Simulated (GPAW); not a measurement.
## Local fields in the dielectric function of GeS (Pnma)

What do local fields and a kernel do to the response of GeS (Pnma)?

Method: PBE and many-body steps on it, plane waves, in GPAW 26.7.0.

### Step 1. Starting point

It takes space group Pnma (No. 62, orthorhombic). Conventional cell: a = 10.481 Å, b = 3.646 Å, c = 4.299 Å, α = 90.00°, β = 90.00°, γ = 90.00°. Nearest to Ge lie 3 S at 2.44 to 2.45 Å. S has 3 Ge at 2.44 to 2.45 Å nearest. Farther neighbours and most contacts between anions are not listed.

Coordinates:

```cif
data_structure
_symmetry_space_group_name_H-M 'P 1'
_symmetry_Int_Tables_number 1
_cell_length_a 10.4810
_cell_length_b 3.6460
_cell_length_c 4.2990
_cell_angle_alpha 90.000
_cell_angle_beta 90.000
_cell_angle_gamma 90.000
_cell_volume 164.28
loop_
_atom_site_label
_atom_site_type_symbol
_atom_site_fract_x
_atom_site_fract_y
_atom_site_fract_z
_atom_site_occupancy
Ge1 Ge 0.12210 0.25000 0.12770 1
Ge2 Ge 0.37790 0.75000 0.62770 1
Ge3 Ge 0.62210 0.25000 0.37230 1
Ge4 Ge 0.87790 0.75000 0.87230 1
S5 S 0.84950 0.25000 0.50230 1
S6 S 0.65050 0.75000 0.00230 1
S7 S 0.34950 0.25000 0.99770 1
S8 S 0.15050 0.75000 0.49770 1
```

The cell and positions come from the Crystallography Open Database and are kept as given unless a step says otherwise.

### Step 2. Empty states on the mesh, 2×6×6 mesh, 218 bands

This step: GPAW 26.7.0; DFT, PBE, plane waves, PAW.

The sums over transitions need many empty states on a uniform mesh; this step solves for them.

The input, run.py:

```python
import json
import numpy as np
from gpaw.mpi import world
from gpaw import GPAW

calc = GPAW('gs.gpw').fixed_density(kpts={'size': (2, 6, 6), 'gamma': True},
    nbands=254,
    convergence={'bands': 218},
    txt='nscf.txt')
calc.write('full.gpw', mode='all')
res = {}
kpts = calc.get_ibz_k_points()
res['kpts'] = kpts
res['eigenvalues'] = [calc.get_eigenvalues(kpt=k) for k in range(len(kpts))]
res['n_electrons'] = calc.get_number_of_electrons()

if world.rank == 0:
    with open('result.json', 'w') as f:
        json.dump(res, f, default=lambda x: x.tolist())
```

On the command line:

```sh
mpirun -n 4 gpaw python run.py
```

Numbers of over 12 decimals in the logs are rounded to 6 here.

Log:

```text
Diagonalizing LCAO Hamiltonian
Converting LCAO to pw mode
convergence criteria:
- Maximum integral of absolute [eigenst]ate change: 4e-08 eV^2 / valence electron
maximum number of iterations: 100

SCF iterations
|iter     |     time |      energy | eigst |  dens |
|iter:   1|  |             | +4.16 |       |
|iter:   2|  |             | +2.97 |       |
|iter:   3|  |             | +1.84 |       |
[...]
|iter:  13|  |             | -6.66 |       |
|iter:  14|  |             | -7.17 |       |
|iter:  15|  |             | -7.49c|       |
SCF steps: 15
  __  _  _
 | _ |_)|_||  |
 |__||  | ||/\| - 26.7.0

Input parameters:
  mode=PW(ecut=450.000000),
  convergence={'bands': 218},
  gpts=array([54, 18, 24]),
  kpts=MonkhorstPack(size=(2, 6, 6), gamma=True),
  maxiter=100,
  nbands=254,
  occupations=Occupations(name='fermi-dirac', width=0.001, fixmagmom=False),
  parallel={},
  xc=XC(name='PBE')
# Writing to full.gpw (mode='all')
  [... matrices ...]

timing:  # [seconds]
  Total: 0.154  # ━━━━━━━━━━━━━━━━━━━━━━━━━━━━━━━━━━━━━━━━━━━━━━━━━━━━━━━━━━━
```

Wall time 5 min (4 MPI ranks of Arm Neoverse V2, shared host); peak memory 1.6 GiB.

This step gave:

| Property | Result |
| --- | --- |
| gap | 1.112 eV |
| k of the valence top | 0, 0, 0 |
| k of the conduction bottom | 0, 0, 0 |
| least direct gap | 1.112 eV |
| k points computed | 40 |
| lowest point of the top converged band, above the valence top | 54.7391 eV |

On this mesh the gap is 1.112 eV.

### Step 3. RPA response

The response function is computed on a frequency grid, with local fields up to the given cutoff.

This step: linear response, RPA, on PBE, plane waves, PAW.

The input, run.py:

```python
import json
import numpy as np
from gpaw.mpi import world
from gpaw.response.df import DielectricFunction

df = DielectricFunction('full.gpw',
    ecut=50,
    nbands=218,
    eta=0.2,
    frequencies={'type': 'nonlinear', 'domega0': 0.05, 'omega2': 10.0},
    intraband=False,
    txt='df.txt')
res = {'optical': {}, 'eels': []}
for d in 'xyz':
    y0, y = df.get_dielectric_function(direction=d, xc='RPA', filename=None)
    res['optical'][d] = [y0.real, y0.imag, y.real, y.imag]
res['w'] = df.get_frequencies()
for q_c in [[0.5, 0, 0], [1.0, 0, 0], [1.5, 0, 0]]:
    res['eels'].append(df.get_eels_spectrum(q_c=q_c, xc='RPA', filename=None))

if world.rank == 0:
    with open('result.json', 'w') as f:
        json.dump(res, f, default=lambda x: x.tolist())
```

On the command line:

```sh
mpirun -n 4 gpaw python run.py
```

Log:

```text
Using integrator: PointIntegrator
NonLinearFrequencyDescriptor(from 0.000 to 72.321 eV, 363 points)
Nonperiodic BCs:  [False False False]
Using integrator: PointIntegrator
NonLinearFrequencyDescriptor(from 0.000 to 72.321 eV, 363 points)
Nonperiodic BCs:  [False False False]

Calculating chi0 body with:
    Ground state adapter containing:
    Number of spins: 1
    Number of kpoints: 72
    Number of irreducible kpoints: 40
    Number of completely occupied states: 20
    Number of partially occupied states: 20
    Occupied states memory: 7.119140625 M / cpu

    Linear response parametrization:
    q_c: [0.0, 0.0, 0.0]
    Number of frequency points: 363
    Planewave cutoff: 50.0
    Number of bands: 218
    Number of planewaves: 133
    Broadening (eta): 0.2
    comm.size: 4
    kncomm.size: 4
    blockcomm.size: 1

    Memory estimate of potentially large arrays:
        chi0_wGG: 97.978317 M / cpu
Integrating chi0 body.

Symmetries of q_c:
    Direct symmetries (Uq -> q): 2
    Indirect symmetries (TUq -> q): 0
In total 2 allowed symmetries.

  [... matrices ...]
40 groups of equivalent kpoints. 44.444444% reduction.

Integral kind: spectral function

Calculating chi0 optical extensions with:
    Ground state adapter containing:
    Number of spins: 1
    Number of kpoints: 72
    Number of irreducible kpoints: 40
    Number of completely occupied states: 20
    Number of partially occupied states: 20
    Occupied states memory: 7.119140625 M / cpu

    Linear response parametrization:
    Number of frequency points: 363
    Planewave cutoff: 50.0
    Number of bands: 218
    Number of planewaves: 133
    Broadening (eta): 0.2
Integrating chi0 head and wings.

Symmetries of q_c:
    Direct symmetries (Uq -> q): 2
    Indirect symmetries (TUq -> q): 0
In total 2 allowed symmetries.

  [... matrices ...]
40 groups of equivalent kpoints. 44.444444% reduction.

Integral kind: spectral function wings

Calculating chi0 body with:
    Ground state adapter containing:
    Number of spins: 1
    Number of kpoints: 72
    Number of irreducible kpoints: 40
    Number of completely occupied states: 20
    Number of partially occupied states: 20
    Occupied states memory: 7.119140625 M / cpu

    Linear response parametrization:
    q_c: [0.5, 0.0, 0.0]
    Number of frequency points: 363
    Planewave cutoff: 50.0
    Number of bands: 218
    Number of planewaves: 136
    Broadening (eta): 0.2
    comm.size: 4
    kncomm.size: 4
    blockcomm.size: 1

    Memory estimate of potentially large arrays:
        chi0_wGG: 102.4482421875 M / cpu
Integrating chi0 body.

Symmetries of q_c:
    Direct symmetries (Uq -> q): 2
    Indirect symmetries (TUq -> q): 0
In total 2 allowed symmetries.

  [... matrices ...]
40 groups of equivalent kpoints. 44.444444% reduction.

Integral kind: spectral function

[... 2 further calls ...]
```

Wall time 83 s (4 MPI ranks); peak memory 2.3 GiB; 5.5 min of CPU time.

This step gave:

```yaml
eps_at_zero_frequency: 13.57
the_same_without_local_fields: 15.19
```

The static value is 13.57.

The ε₂ has structure finer than the step of the table below, so its rows give means over 2 eV, whole bins alone (the curve runs from 0 to 39.8 eV). Peaks (eV: height): xx, no local fields 2.0: 21.4, 4.2: 17.1; xx, local fields 2.2: 20.3; yy, no local fields 4.2: 19.0; yy, local fields 4.0: 17.2; zz, no local fields 3.8: 19.5.

RPA, broadening 0.2 eV. ε₂ against photon energy; means over each step:

| photon energy (eV) | xx, no local fields | xx, local fields | yy, no local fields | yy, local fields | zz, no local fields | zz, local fields |
| --- | --- | --- | --- | --- | --- | --- |
| 2 | 13.6 | 13.0 | 6.73 | 5.64 | 6.84 | 5.91 |
| 4 | 14.7 | 11.8 | 17.2 | 15.4 | 16.4 | 14.1 |
| 6 | 8.37 | 6.54 | 8.96 | 8.20 | 7.95 | 6.81 |
| 8 | 3.81 | 3.34 | 3.53 | 3.24 | 3.46 | 2.95 |
| 10 | 2.75 | 2.60 | 2.17 | 1.90 | 2.67 | 2.29 |
| 12 | 1.32 | 1.72 | 1.24 | 1.28 | 1.63 | 1.68 |
| 14 | 0.700 | 0.990 | 0.654 | 0.728 | 0.733 | 1.05 |
| 16 | 0.464 | 0.586 | 0.443 | 0.475 | 0.447 | 0.578 |
| 18 | 0.296 | 0.402 | 0.293 | 0.386 | 0.302 | 0.425 |
| 20 | 0.193 | 0.344 | 0.174 | 0.318 | 0.178 | 0.333 |
| 22 | 0.121 | 0.249 | 0.115 | 0.232 | 0.113 | 0.238 |
| 24 | 0.0822 | 0.176 | 0.0745 | 0.164 | 0.0793 | 0.179 |
| 26 | 0.0588 | 0.123 | 0.0535 | 0.111 | 0.0584 | 0.126 |
| 28 | 0.0420 | 0.0970 | 0.0423 | 0.0920 | 0.0455 | 0.101 |
| 30 | 0.0331 | 0.0764 | 0.0339 | 0.0789 | 0.0334 | 0.0805 |
| 32 | 0.0278 | 0.0564 | 0.0273 | 0.0615 | 0.0261 | 0.0578 |
| 34 | 0.0220 | 0.0447 | 0.0206 | 0.0444 | 0.0211 | 0.0429 |
| 36 | 0.0184 | 0.0333 | 0.0174 | 0.0329 | 0.0174 | 0.0302 |
| 38 | 0.0164 | 0.0238 | 0.0141 | 0.0222 | 0.0144 | 0.0219 |

Optical limit, local fields. Loss function against energy loss; read off at these points:

| energy loss (eV) | xx | yy | zz |
| --- | --- | --- | --- |
| 0.0 | 0 | 0 | 0 |
| 2.0 | 0.0314 | 0.0141 | 0.0240 |
| 4.0 | 0.0754 | 0.0540 | 0.0551 |
| 6.0 | 0.134 | 0.0850 | 0.125 |
| 8.0 | 0.225 | 0.199 | 0.273 |
| 10.0 | 0.319 | 0.337 | 0.390 |
| 12.0 | 0.472 | 0.473 | 0.514 |
| 14.0 | 0.629 | 0.918 | 0.714 |
| 16.0 | 1.39 | 1.91 | 1.43 |
| 18.0 | 2.48 | 2.54 | 2.50 |
| 18.6 | 2.64 | 2.36 | 2.25 |
| 20.0 | 2.37 | 2.17 | 2.43 |
| 22.0 | 1.90 | 1.42 | 1.63 |
| 24.0 | 1.13 | 0.852 | 0.967 |
| 26.0 | 0.518 | 0.428 | 0.493 |
| 28.0 | 0.330 | 0.288 | 0.325 |
| 30.0 | 0.214 | 0.194 | 0.209 |
| 32.0 | 0.136 | 0.137 | 0.139 |
| 34.0 | 0.0982 | 0.0880 | 0.0932 |
| 36.0 | 0.0676 | 0.0637 | 0.0572 |
| 38.0 | 0.0416 | 0.0371 | 0.0364 |

RPA, local fields; q along the first reciprocal vector. -Im 1/eps(q) against energy loss; read off at these points:

| energy loss (eV) | q = 0.300 1/A | q = 0.899 1/A |
| --- | --- | --- |
| 0.0 | 0 | 0 |
| 2.0 | 0.0198 | 0.0167 |
| 4.0 | 0.0654 | 0.0860 |
| 6.0 | 0.112 | 0.107 |
| 8.0 | 0.295 | 0.156 |
| 10.0 | 0.317 | 0.209 |
| 12.0 | 0.422 | 0.282 |
| 14.0 | 0.618 | 0.359 |
| 16.0 | 1.24 | 0.497 |
| 18.0 | 2.54 | 0.970 |
| 19.0 | 2.58 | 1.23 |
| 20.0 | 2.33 | 1.58 |
| 22.0 | 1.78 | 2.17 |
| 24.0 | 1.01 | 1.84 |
| 26.0 | 0.498 | 1.05 |
| 28.0 | 0.316 | 0.515 |
| 30.0 | 0.188 | 0.299 |
| 32.0 | 0.109 | 0.155 |
| 34.0 | 0.0649 | 0.108 |
| 36.0 | 0.0417 | 0.0744 |
| 38.0 | 0.0315 | 0.0551 |

### Step 4. ALDA response

This step: linear response, ALDA, on PBE, plane waves, PAW.

Edit run.py of step 3 so:

```diff
@@ -14,7 +14,7 @@
 for d in 'xyz':
-    y0, y = df.get_dielectric_function(direction=d, xc='RPA', filename=None)
+    y0, y = df.get_dielectric_function(direction=d, xc='ALDA', filename=None)
     res['optical'][d] = [y0.real, y0.imag, y.real, y.imag]
 res['w'] = df.get_frequencies()
-for q_c in [[0.5, 0, 0], [1.0, 0, 0], [1.5, 0, 0]]:
-    res['eels'].append(df.get_eels_spectrum(q_c=q_c, xc='RPA', filename=None))
+for q_c in [[1.5, 0, 0]]:
+    res['eels'].append(df.get_eels_spectrum(q_c=q_c, xc='ALDA', filename=None))
```

On the command line:

```sh
mpirun -n 4 gpaw python run.py
```

Log:

```text
Using integrator: PointIntegrator
NonLinearFrequencyDescriptor(from 0.000 to 72.321 eV, 363 points)
Nonperiodic BCs:  [False False False]
Using integrator: PointIntegrator
NonLinearFrequencyDescriptor(from 0.000 to 72.321 eV, 363 points)
Nonperiodic BCs:  [False False False]

Calculating chi0 body with:
    Ground state adapter containing:
    Number of spins: 1
    Number of kpoints: 72
    Number of irreducible kpoints: 40
    Number of completely occupied states: 20
    Number of partially occupied states: 20
    Occupied states memory: 7.119140625 M / cpu

    Linear response parametrization:
    q_c: [0.0, 0.0, 0.0]
    Number of frequency points: 363
    Planewave cutoff: 50.0
    Number of bands: 218
    Number of planewaves: 133
    Broadening (eta): 0.2
    comm.size: 4
    kncomm.size: 4
    blockcomm.size: 1

    Memory estimate of potentially large arrays:
        chi0_wGG: 97.978317 M / cpu
Integrating chi0 body.

Symmetries of q_c:
    Direct symmetries (Uq -> q): 2
    Indirect symmetries (TUq -> q): 0
In total 2 allowed symmetries.

  [... matrices ...]
40 groups of equivalent kpoints. 44.444444% reduction.

Integral kind: spectral function

Calculating chi0 optical extensions with:
    Ground state adapter containing:
    Number of spins: 1
    Number of kpoints: 72
    Number of irreducible kpoints: 40
    Number of completely occupied states: 20
    Number of partially occupied states: 20
    Occupied states memory: 7.119140625 M / cpu

    Linear response parametrization:
    Number of frequency points: 363
    Planewave cutoff: 50.0
    Number of bands: 218
    Number of planewaves: 133
    Broadening (eta): 0.2
Integrating chi0 head and wings.

Symmetries of q_c:
    Direct symmetries (Uq -> q): 2
    Indirect symmetries (TUq -> q): 0
[...]
RSHE of atom 2
      (l,m)   max weight  avg weight  included
[...]
[... further lines of this kind ...]
      In total: 1.000000 of the surface norm square is covered on average
      In total: 1.000000 of the surface norm square could be covered on average

[...]
(4,-2)  0.00000000  0.00000000  yes
      (4,-1)  0.00000000  0.00000000  yes
[...]
[... further lines of this kind ...]
[...]
Calculating ALDA kernel
Calculating f(G)
    Calculating PAW corrections

[...]
Calculating ALDA kernel
Calculating f(G)
    Calculating PAW corrections

[...]
[... matrices ...]

Calculating chi0 body with:
    Ground state adapter containing:
    Number of spins: 1
    Number of kpoints: 72
    Number of irreducible kpoints: 40
    Number of completely occupied states: 20
    Number of partially occupied states: 20
    Occupied states memory: 7.119140625 M / cpu

    Linear response parametrization:
    q_c: [1.5, 0.0, 0.0]
    Number of frequency points: 363
    Planewave cutoff: 50.0
    Number of bands: 218
    Number of planewaves: 136
    Broadening (eta): 0.2
    comm.size: 4
    kncomm.size: 4
    blockcomm.size: 1

    Memory estimate of potentially large arrays:
        chi0_wGG: 102.4482421875 M / cpu
Integrating chi0 body.

Symmetries of q_c:
    Direct symmetries (Uq -> q): 2
    Indirect symmetries (TUq -> q): 0
In total 2 allowed symmetries.

  [... matrices ...]
40 groups of equivalent kpoints. 44.444444% reduction.

Integral kind: spectral function

Calculating ALDA kernel
Calculating f(G)
    Calculating PAW corrections

[...]
RSHE of atom 6
      (l,m)   max weight  avg weight  included
      In total: 1.000000 of the surface norm square is covered on average
      In total: 1.000000 of the surface norm square could be covered on average

    RSHE of atom 7
      (l,m)   max weight  avg weight  included
      In total: 1.000000 of the surface norm square is covered on average
      In total: 1.000000 of the surface norm square could be covered on average
```

The job ended after 65 s (4 MPI ranks; peak memory 2.3 GiB).

Numbers from this step:

```
ε at zero frequency           : 14.21
the same without local fields : 15.19
```

The static value is 14.21.

The ε₂ has structure finer than the step of the table below, so its rows give means over 2 eV, whole bins alone (the curve runs from 0 to 39.8 eV). Peaks (eV: height): xx, no local fields 2.0: 21.4, 4.2: 17.1; xx, local fields 2.2: 21.3; yy, no local fields 4.2: 19.0; yy, local fields 4.0: 18.1; zz, no local fields 3.8: 19.5.

ALDA, broadening 0.2 eV. The ε₂ by photon energy; means over each step:

| photon energy (eV) | xx, no local fields | xx, local fields | yy, no local fields | yy, local fields | zz, no local fields | zz, local fields |
| --- | --- | --- | --- | --- | --- | --- |
| 2 | 13.6 | 13.7 | 6.73 | 6.32 | 6.84 | 6.29 |
| 4 | 14.7 | 12.3 | 17.2 | 16.3 | 16.4 | 14.9 |
| 6 | 8.37 | 6.68 | 8.96 | 8.20 | 7.95 | 6.87 |
| 8 | 3.81 | 3.41 | 3.53 | 3.19 | 3.46 | 3.04 |
| 10 | 2.75 | 2.74 | 2.17 | 1.96 | 2.67 | 2.44 |
| 12 | 1.32 | 1.74 | 1.24 | 1.29 | 1.63 | 1.70 |
| 14 | 0.700 | 0.942 | 0.654 | 0.707 | 0.733 | 0.988 |
| 16 | 0.464 | 0.569 | 0.443 | 0.476 | 0.447 | 0.538 |
| 18 | 0.296 | 0.396 | 0.293 | 0.394 | 0.302 | 0.406 |
| 20 | 0.193 | 0.323 | 0.174 | 0.296 | 0.178 | 0.307 |
| 22 | 0.121 | 0.221 | 0.115 | 0.206 | 0.113 | 0.213 |
| 24 | 0.0822 | 0.148 | 0.0745 | 0.138 | 0.0793 | 0.156 |
| 26 | 0.0588 | 0.103 | 0.0535 | 0.0928 | 0.0584 | 0.109 |
| 28 | 0.0420 | 0.0776 | 0.0423 | 0.0763 | 0.0455 | 0.0853 |
| 30 | 0.0331 | 0.0565 | 0.0339 | 0.0608 | 0.0334 | 0.0619 |
| 32 | 0.0278 | 0.0422 | 0.0273 | 0.0454 | 0.0261 | 0.0427 |
| 34 | 0.0220 | 0.0325 | 0.0206 | 0.0314 | 0.0211 | 0.0318 |
| 36 | 0.0184 | 0.0245 | 0.0174 | 0.0242 | 0.0174 | 0.0232 |
| 38 | 0.0164 | 0.0192 | 0.0141 | 0.0171 | 0.0144 | 0.0176 |

### Step 5. RPA response, local-field cutoff (2×6×6 mesh, 218 bands, screening to 15 eV, broadening 0.2 eV)

This step: linear response, RPA, on PBE, plane waves, PAW.

Edit run.py of step 4 so:

```diff
@@ -6,3 +6,3 @@
 df = DielectricFunction('full.gpw',
-    ecut=50,
+    ecut=15,
     nbands=218,
@@ -14,3 +14,3 @@
 for d in 'xyz':
-    y0, y = df.get_dielectric_function(direction=d, xc='ALDA', filename=None)
+    y0, y = df.get_dielectric_function(direction=d, xc='RPA', filename=None)
     res['optical'][d] = [y0.real, y0.imag, y.real, y.imag]
@@ -18,3 +18,3 @@
 for q_c in [[1.5, 0, 0]]:
-    res['eels'].append(df.get_eels_spectrum(q_c=q_c, xc='ALDA', filename=None))
+    res['eels'].append(df.get_eels_spectrum(q_c=q_c, xc='RPA', filename=None))
```

On the command line:

```sh
mpirun -n 4 gpaw python run.py
```

Log:

```text
Using integrator: PointIntegrator
NonLinearFrequencyDescriptor(from 0.000 to 72.321 eV, 363 points)
Nonperiodic BCs:  [False False False]
Using integrator: PointIntegrator
NonLinearFrequencyDescriptor(from 0.000 to 72.321 eV, 363 points)
Nonperiodic BCs:  [False False False]

Calculating chi0 body with:
    Ground state adapter containing:
    Number of spins: 1
    Number of kpoints: 72
    Number of irreducible kpoints: 40
    Number of completely occupied states: 20
    Number of partially occupied states: 20
    Occupied states memory: 7.119140625 M / cpu

    Linear response parametrization:
    q_c: [0.0, 0.0, 0.0]
    Number of frequency points: 363
    Planewave cutoff: 15.0
    Number of bands: 218
    Number of planewaves: 23
    Broadening (eta): 0.2
    comm.size: 4
    kncomm.size: 4
    blockcomm.size: 1

    Memory estimate of potentially large arrays:
        chi0_wGG: 2.930099 M / cpu
Integrating chi0 body.

Symmetries of q_c:
    Direct symmetries (Uq -> q): 2
    Indirect symmetries (TUq -> q): 0
In total 2 allowed symmetries.

  [... matrices ...]
40 groups of equivalent kpoints. 44.444444% reduction.

Integral kind: spectral function

Calculating chi0 optical extensions with:
    Ground state adapter containing:
    Number of spins: 1
    Number of kpoints: 72
    Number of irreducible kpoints: 40
    Number of completely occupied states: 20
    Number of partially occupied states: 20
    Occupied states memory: 7.119140625 M / cpu

    Linear response parametrization:
    Number of frequency points: 363
    Planewave cutoff: 15.0
    Number of bands: 218
    Number of planewaves: 23
    Broadening (eta): 0.2
Integrating chi0 head and wings.

Symmetries of q_c:
    Direct symmetries (Uq -> q): 2
    Indirect symmetries (TUq -> q): 0
In total 2 allowed symmetries.

  [... matrices ...]
40 groups of equivalent kpoints. 44.444444% reduction.

Integral kind: spectral function wings

Calculating chi0 body with:
    Ground state adapter containing:
    Number of spins: 1
    Number of kpoints: 72
    Number of irreducible kpoints: 40
    Number of completely occupied states: 20
    Number of partially occupied states: 20
    Occupied states memory: 7.119140625 M / cpu

    Linear response parametrization:
    q_c: [1.5, 0.0, 0.0]
    Number of frequency points: 363
    Planewave cutoff: 15.0
    Number of bands: 218
    Number of planewaves: 22
    Broadening (eta): 0.2
    comm.size: 4
    kncomm.size: 4
    blockcomm.size: 1

    Memory estimate of potentially large arrays:
        chi0_wGG: 2.680847 M / cpu
Integrating chi0 body.

Symmetries of q_c:
    Direct symmetries (Uq -> q): 2
    Indirect symmetries (TUq -> q): 0
In total 2 allowed symmetries.

  [... matrices ...]
40 groups of equivalent kpoints. 44.444444% reduction.

Integral kind: spectral function
```

The job ended after 48 s (4 MPI ranks; peak memory 1.5 GiB).

This step gave:

* ε at zero frequency: 14.70
* the same without local fields: 15.19

The static value is 14.70.

(Part 1 of 2 ends here.)

[Paths, hosts, dates, memory and timing lines, banners, echoed tables and standing remarks are left out of the program output.]

[Logs are printed without paths, hosts, clocks, repeated set-up lines and the standing remarks that a program may print on its own settings, such as how far it seeks lower states.]

[Runs of the session that timed out or met a known fault of the program may be left out.]

[Hosts, paths, dates, database ids (printed as entryN), source tags and the programs' standing remarks are cut or masked in the printed files.]
